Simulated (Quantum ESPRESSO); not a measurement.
# Carriers in WO3

Wanted: the gap, valleys, effective masses and constant-relaxation-time transport of WO3.

Method: DFT PBEsol, scalar-relativistic, plane waves, PseudoDojo stringent norm-conserving pseudopotentials, in Quantum ESPRESSO 7.5.

### 1. Starting point

Symmetry: Pm-3m, No. 221, cubic system. Conventional cell: a = 3.806 Å, b = 3.806 Å, c = 3.806 Å, α = 90.00°, β = 90.00°, γ = 90.00°. Nearest to W lie 6 O at 1.90 Å. Nearest to O lie 2 W at 1.90 Å. Farther neighbours and most contacts between anions are not listed.

### 2. A first look on a coarse mesh

A cheap first run: it tells metal from semiconductor and sets the mesh and the occupations of what follows.

Input file probe.in:

```
&CONTROL
  calculation = 'scf'
  prefix      = 'x'
  outdir      = './tmp'
  pseudo_dir  = './pseudo'
  tprnfor     = .true.
  tstress     = .true.
  verbosity   = 'high'
/
&SYSTEM
  ibrav       = 0
  nat         = 4
  ntyp        = 2
  ecutwfc     = 92.0
  occupations = 'smearing'
  smearing    = 'gaussian'
  degauss     = 0.01
/
&ELECTRONS
  conv_thr         = 1.0d-07
  mixing_beta      = 0.7
  electron_maxstep = 100
/
ATOMIC_SPECIES
 W     183.8400  W.upf
 O      15.9990  O.upf
CELL_PARAMETERS angstrom
     3.806205000    0.000000000    0.000000000
     0.000000000    3.806205000    0.000000000
     0.000000000    0.000000000    3.806205000
ATOMIC_POSITIONS crystal
 W      0.000000000   0.000000000   0.000000000
 O      0.000000000   0.000000000   0.500000000
 O      0.000000000   0.500000000   0.000000000
 O      0.500000000   0.000000000   0.000000000
K_POINTS automatic
 6 6 6 0 0 0
```

Run with:

```sh
$ OMP_NUM_THREADS=1 mpirun -n 4 pw.x -nk 4 -in probe.in > probe.out
```

The program printed:

```text
Program PWSCF v.7.5

     This program is part of the open-source Quantum ESPRESSO suite
     for quantum simulation of materials; please cite
         "P. Giannozzi et al., J. Phys.:Condens. Matter 21 395502 (2009);
         "P. Giannozzi et al., J. Phys.:Condens. Matter 29 465901 (2017);
         "P. Giannozzi et al., J. Chem. Phys. 152 154105 (2020);
     in publications or presentations arising from this work. More details at

     Message from routine setup:
     using ibrav=0 with symmetry is DISCOURAGED, use correct ibrav instead

     G-vector sticks info
     --------------------
     sticks:   dense  smooth     PW     G-vecs:    dense   smooth      PW
     Sum        1513    1513    437                44299    44299    6979

     Using Slab Decomposition

     bravais-lattice index     =            0
     lattice parameter (alat)  =       7.1927  a.u.
     unit-cell volume          =     372.1115 (a.u.)^3
     number of atoms/cell      =            4
     number of atomic types    =            2
     number of electrons       =        32.00
     number of Kohn-Sham states=           20
     kinetic-energy cutoff     =      92.0000  Ry
     charge density cutoff     =     368.0000  Ry
     scf convergence threshold =      1.0E-07
     mixing beta               =       0.7000
     number of iterations used =            8  plain     mixing
     Exchange-correlation= PBESOL
                           (   1   4  10   8   0   0   0)

     celldm(1)=   7.192685  celldm(2)=   0.000000  celldm(3)=   0.000000
     celldm(4)=   0.000000  celldm(5)=   0.000000  celldm(6)=   0.000000

     crystal axes: (cart. coord. in units of alat)
               a(1) = (   1.000000   0.000000   0.000000 )
               a(2) = (   0.000000   1.000000   0.000000 )
               a(3) = (   0.000000   0.000000   1.000000 )

     reciprocal axes: (cart. coord. in units 2 pi/alat)
               b(1) = (  1.000000  0.000000  0.000000 )
               b(2) = (  0.000000  1.000000  0.000000 )
               b(3) = (  0.000000  0.000000  1.000000 )

     PseudoPot. # 1 for W  read from file:
     ./pseudo/W.upf
     Pseudo is Norm-conserving + core correction, Zval = 14.0
     Using radial grid of 1396 points,  8 beta functions with:
                l(1) =   0
                l(2) =   0
                l(3) =   1
                l(4) =   1
                l(5) =   2
                l(6) =   2
                l(7) =   3
                l(8) =   3

     PseudoPot. # 2 for O  read from file:
     ./pseudo/O.upf
     Pseudo is Norm-conserving + core correction, Zval =  6.0
     Using radial grid of  936 points,  5 beta functions with:
                l(1) =   0
                l(2) =   0
                l(3) =   1
                l(4) =   1
                l(5) =   2

     atomic species   valence    mass     pseudopotential
     W                14.00   183.84000     W ( 1.00)
     O                 6.00    15.99900     O ( 1.00)

     48 Sym. Ops., with inversion, found

                                    s                        frac. trans.

      isym =  1     identity

 cryst.   s( 1) = (     1          0          0      )
                  (     0          1          0      )
                  (     0          0          1      )

 cart.    s( 1) = (  1.0000000  0.0000000  0.0000000 )
                  (  0.0000000  1.0000000  0.0000000 )
                  (  0.0000000  0.0000000  1.0000000 )

      isym =  2     180 deg rotation - cart. axis [0,0,1]

 cryst.   s( 2) = (    -1          0          0      )
                  (     0         -1          0      )
                  (     0          0          1      )

 cart.    s( 2) = ( -1.0000000  0.0000000  0.0000000 )
                  (  0.0000000 -1.0000000  0.0000000 )
                  (  0.0000000  0.0000000  1.0000000 )

      isym =  3     180 deg rotation - cart. axis [0,1,0]

 cryst.   s( 3) = (    -1          0          0      )
                  (     0          1          0      )
                  (     0          0         -1      )

 cart.    s( 3) = ( -1.0000000  0.0000000  0.0000000 )
                  (  0.0000000  1.0000000  0.0000000 )
                  (  0.0000000  0.0000000 -1.0000000 )

      isym =  4     180 deg rotation - cart. axis [1,0,0]

 cryst.   s( 4) = (     1          0          0      )
                  (     0         -1          0      )
                  (     0          0         -1      )

 cart.    s( 4) = (  1.0000000  0.0000000  0.0000000 )
                  (  0.0000000 -1.0000000  0.0000000 )
                  (  0.0000000  0.0000000 -1.0000000 )

      isym =  5     180 deg rotation - cart. axis [1,1,0]

 cryst.   s( 5) = (     0          1          0      )
[...]
cart.    s( 5) = (  0.0000000  1.0000000  0.0000000 )
[...]
isym =  6     180 deg rotation - cart. axis [1,-1,0]

 cryst.   s( 6) = (     0         -1          0      )
[...]
cart.    s( 6) = (  0.0000000 -1.0000000  0.0000000 )
[...]
isym =  7      90 deg rotation - cart. axis [0,0,-1]

 cryst.   s( 7) = (     0         -1          0      )
[...]
cart.    s( 7) = (  0.0000000  1.0000000  0.0000000 )
[...]
isym =  8      90 deg rotation - cart. axis [0,0,1]

 cryst.   s( 8) = (     0          1          0      )
[...]
cart.    s( 8) = (  0.0000000 -1.0000000  0.0000000 )
[...]
isym =  9     180 deg rotation - cart. axis [1,0,1]

 cryst.   s( 9) = (     0          0          1      )
[...]
cart.    s( 9) = (  0.0000000  0.0000000  1.0000000 )
[...]
isym = 10     180 deg rotation - cart. axis [-1,0,1]

 cryst.   s(10) = (     0          0         -1      )
[...]
cart.    s(10) = (  0.0000000  0.0000000 -1.0000000 )
[...]
isym = 11      90 deg rotation - cart. axis [0,1,0]

 cryst.   s(11) = (     0          0         -1      )
[...]
cart.    s(11) = (  0.0000000  0.0000000  1.0000000 )
[...]
isym = 12      90 deg rotation - cart. axis [0,-1,0]

 cryst.   s(12) = (     0          0          1      )
[...]
cart.    s(12) = (  0.0000000  0.0000000 -1.0000000 )
[...]
isym = 13     180 deg rotation - cart. axis [0,1,1]

 cryst.   s(13) = (    -1          0          0      )
[...]
cart.    s(13) = ( -1.0000000  0.0000000  0.0000000 )
[...]
k = 0.0000 0.3333-0.5000 (  5522 PWs)   bands (ev):

[...]
occupation numbers
[...]
k = 0.0000-0.5000-0.5000 (  5552 PWs)   bands (ev):

[...]
occupation numbers
[...]
k = 0.1667 0.1667 0.1667 (  5521 PWs)   bands (ev):

[...]
occupation numbers
[...]
k = 0.1667 0.1667 0.3333 (  5549 PWs)   bands (ev):

[...]
occupation numbers
[...]
k = 0.1667 0.1667-0.5000 (  5568 PWs)   bands (ev):

[...]
occupation numbers
[...]
k = 0.1667 0.3333 0.3333 (  5537 PWs)   bands (ev):

[...]
occupation numbers
[...]
k = 0.1667 0.3333-0.5000 (  5550 PWs)   bands (ev):

[...]
occupation numbers
[...]
k = 0.1667-0.5000-0.5000 (  5592 PWs)   bands (ev):

[...]
occupation numbers
[...]
k = 0.3333 0.3333 0.3333 (  5551 PWs)   bands (ev):

[...]
10.2821  10.4919  10.4919  15.6642

     occupation numbers
[...]
0.0000   0.0000   0.0000   0.0000

          k = 0.3333 0.3333-0.5000 (  5584 PWs)   bands (ev):

[...]
10.4276  10.8971  11.0262  15.6228

     occupation numbers
[...]
0.0000   0.0000   0.0000   0.0000

          k = 0.3333-0.5000-0.5000 (  5564 PWs)   bands (ev):

   -68.8521 -33.1164 -33.1164 -33.0969 -10.7219 -10.2727 -10.2727  -1.2301
    -0.9630   0.0767   0.4964   0.8283   0.8283   5.6669   5.6669   5.9298
    10.9673  10.9673  11.4366  15.3938

     occupation numbers
     1.0000   1.0000   1.0000   1.0000   1.0000   1.0000   1.0000   1.0000
     1.0000   1.0000   1.0000   1.0000   1.0000   1.0000   1.0000   0.9991
     0.0000   0.0000   0.0000   0.0000

          k =-0.5000-0.5000-0.5000 (  5520 PWs)   bands (ev):

   -68.8519 -33.1154 -33.1154 -33.1154 -10.2637 -10.2637 -10.2637  -1.2266
    -1.2266  -0.7039   0.5215   0.5215   0.5215   5.9327   5.9327   5.9327
    11.4426  11.4426  11.4426  15.0631

     occupation numbers
     1.0000   1.0000   1.0000   1.0000   1.0000   1.0000   1.0000   1.0000
     1.0000   1.0000   1.0000   1.0000   1.0000   0.9991   0.9991   0.9991
     0.0000   0.0000   0.0000   0.0000

     the Fermi energy is     6.2315 ev

!    total energy              =    -250.82499632 Ry
     estimated scf accuracy    <       0.00000007 Ry
     smearing contrib. (-TS)   =      -0.00000626 Ry
     internal energy E=F+TS    =    -250.82499006 Ry

     The total energy is F=E-TS. E is the sum of the following terms:
     one-electron contribution =    -122.81277291 Ry
     hartree contribution      =      73.55247052 Ry
     xc contribution           =     -57.43033968 Ry
     ewald contribution        =    -144.13434799 Ry

     convergence has been achieved in  10 iterations

     Forces acting on atoms (cartesian axes, Ry/au):

     atom    1 type  1   force =     0.00000000    0.00000000    0.00000000
     atom    2 type  2   force =     0.00000000    0.00000000    0.00000000
     atom    3 type  2   force =     0.00000000    0.00000000    0.00000000
     atom    4 type  2   force =     0.00000000    0.00000000    0.00000000
     The non-local contrib.  to forces
     atom    1 type  1   force =     0.00000000    0.00000000    0.00000000
     atom    2 type  2   force =     0.00000000    0.00000000    0.00000000
     atom    3 type  2   force =     0.00000000    0.00000000    0.00000000
     atom    4 type  2   force =     0.00000000    0.00000000    0.00000000
     The ionic contribution  to forces
     atom    1 type  1   force =    -0.00000000   -0.00000000   -0.00000000
     atom    2 type  2   force =    -0.00000000   -0.00000000    0.00000000
     atom    3 type  2   force =    -0.00000000    0.00000000   -0.00000000
     atom    4 type  2   force =     0.00000000   -0.00000000   -0.00000000
     The local contribution  to forces
     atom    1 type  1   force =    -0.00000000   -0.00000000   -0.00000000
     atom    2 type  2   force =    -0.00000000    0.00000000    0.00000000
     atom    3 type  2   force =    -0.00000000    0.00000000    0.00000000
     atom    4 type  2   force =     0.00000000    0.00000000    0.00000000
     The core correction contribution to forces
[...]
The Hubbard contrib.    to forces
     atom    1 type  1   force =     0.00000000    0.00000000    0.00000000
     atom    2 type  2   force =     0.00000000    0.00000000    0.00000000
     atom    3 type  2   force =     0.00000000    0.00000000    0.00000000
     atom    4 type  2   force =     0.00000000    0.00000000    0.00000000
     The SCF correction term to forces
     atom    1 type  1   force =    -0.00000000   -0.00000000    0.00000000
     atom    2 type  2   force =    -0.00000000   -0.00000000    0.00000000
     atom    3 type  2   force =    -0.00000000    0.00000000   -0.00000000
     atom    4 type  2   force =    -0.00000000    0.00000000   -0.00000000

     Total force =     0.000000     Total SCF correction =     0.000000

     Computing stress (Cartesian axis) and pressure

          total   stress  (Ry/bohr**3)                   (kbar)     P=      -19.21
  -0.00013062   0.00000000   0.00000000          -19.21        0.00        0.00
   0.00000000  -0.00013062   0.00000000            0.00      -19.21        0.00
   0.00000000   0.00000000  -0.00013062            0.00        0.00      -19.21

     kinetic stress (kbar)  28227.31      0.00      0.00
                                0.00  28227.31      0.00
                                0.00      0.00  28227.31

     local   stress (kbar) -19802.47      0.00     -0.00
                                0.00 -19802.47     -0.00
                               -0.00     -0.00 -19802.47

     nonloc. stress (kbar)   6656.21      0.00      0.00
                                0.00   6656.21      0.00
                                0.00      0.00   6656.21

     hartree stress (kbar)   9692.38      0.00      0.00
                                0.00   9692.38      0.00
                                0.00      0.00   9692.38

     exc-cor stress (kbar)   2695.88      0.00     -0.00
                                0.00   2695.88      0.00
                               -0.00      0.00   2695.88

     corecor stress (kbar)  -8495.21      0.00     -0.00
                                0.00  -8495.21      0.00
                               -0.00      0.00  -8495.21

     ewald   stress (kbar) -18993.32     -0.00     -0.00
                               -0.00 -18993.32     -0.00
                               -0.00     -0.00 -18993.32

     hubbard stress (kbar)      0.00      0.00      0.00
                                0.00      0.00      0.00
                                0.00      0.00      0.00

     DFT-D   stress (kbar)      0.00      0.00      0.00
[...]
XDM     stress (kbar)      0.00      0.00      0.00
[...]
dft-nl  stress (kbar)      0.00      0.00      0.00
                                0.00      0.00      0.00
                                0.00      0.00      0.00

     TS-vdW  stress (kbar)      0.00      0.00      0.00
                                0.00      0.00      0.00
                                0.00      0.00      0.00

     MDB     stress (kbar)      0.00      0.00      0.00
                                0.00      0.00      0.00
                                0.00      0.00      0.00

     3D-RISM stress (kbar)      0.00      0.00      0.00
                                0.00      0.00      0.00
                                0.00      0.00      0.00

     Writing all to output data dir ./tmp/x.save/ :
     XML data file, charge density, pseudopotentials, collected wavefunctions

   JOB DONE.
```

Run time: 8.4 s. Hardware: 4 MPI ranks of Arm Neoverse V2, shared host; peak memory 0.09 GiB; 33 s of CPU time.

Numbers from this step:

```yaml
free_energy: -3412.6479 eV
energy_per_atom: -853.1620 eV
volume_per_atom: 13.79 Å³
pressure: -1.921 GPa
gap_on_the_ground_state_mesh: 0.5814 eV
```

The cell starts stretched (-1.9 GPa), and the mesh shows a gap of 0.58 eV.

(Part 1 of 5 ends here.)

[Launcher and loader lines and one remark on files are left out of these logs.]

[Logs are printed without paths, hosts, clocks, repeated set-up lines and the standing remarks that a program may print on its own settings, such as how far it seeks lower states.]

[Hosts, paths, dates, database ids (printed as entryN), source tags and the programs' standing remarks are cut or masked in the printed files.]
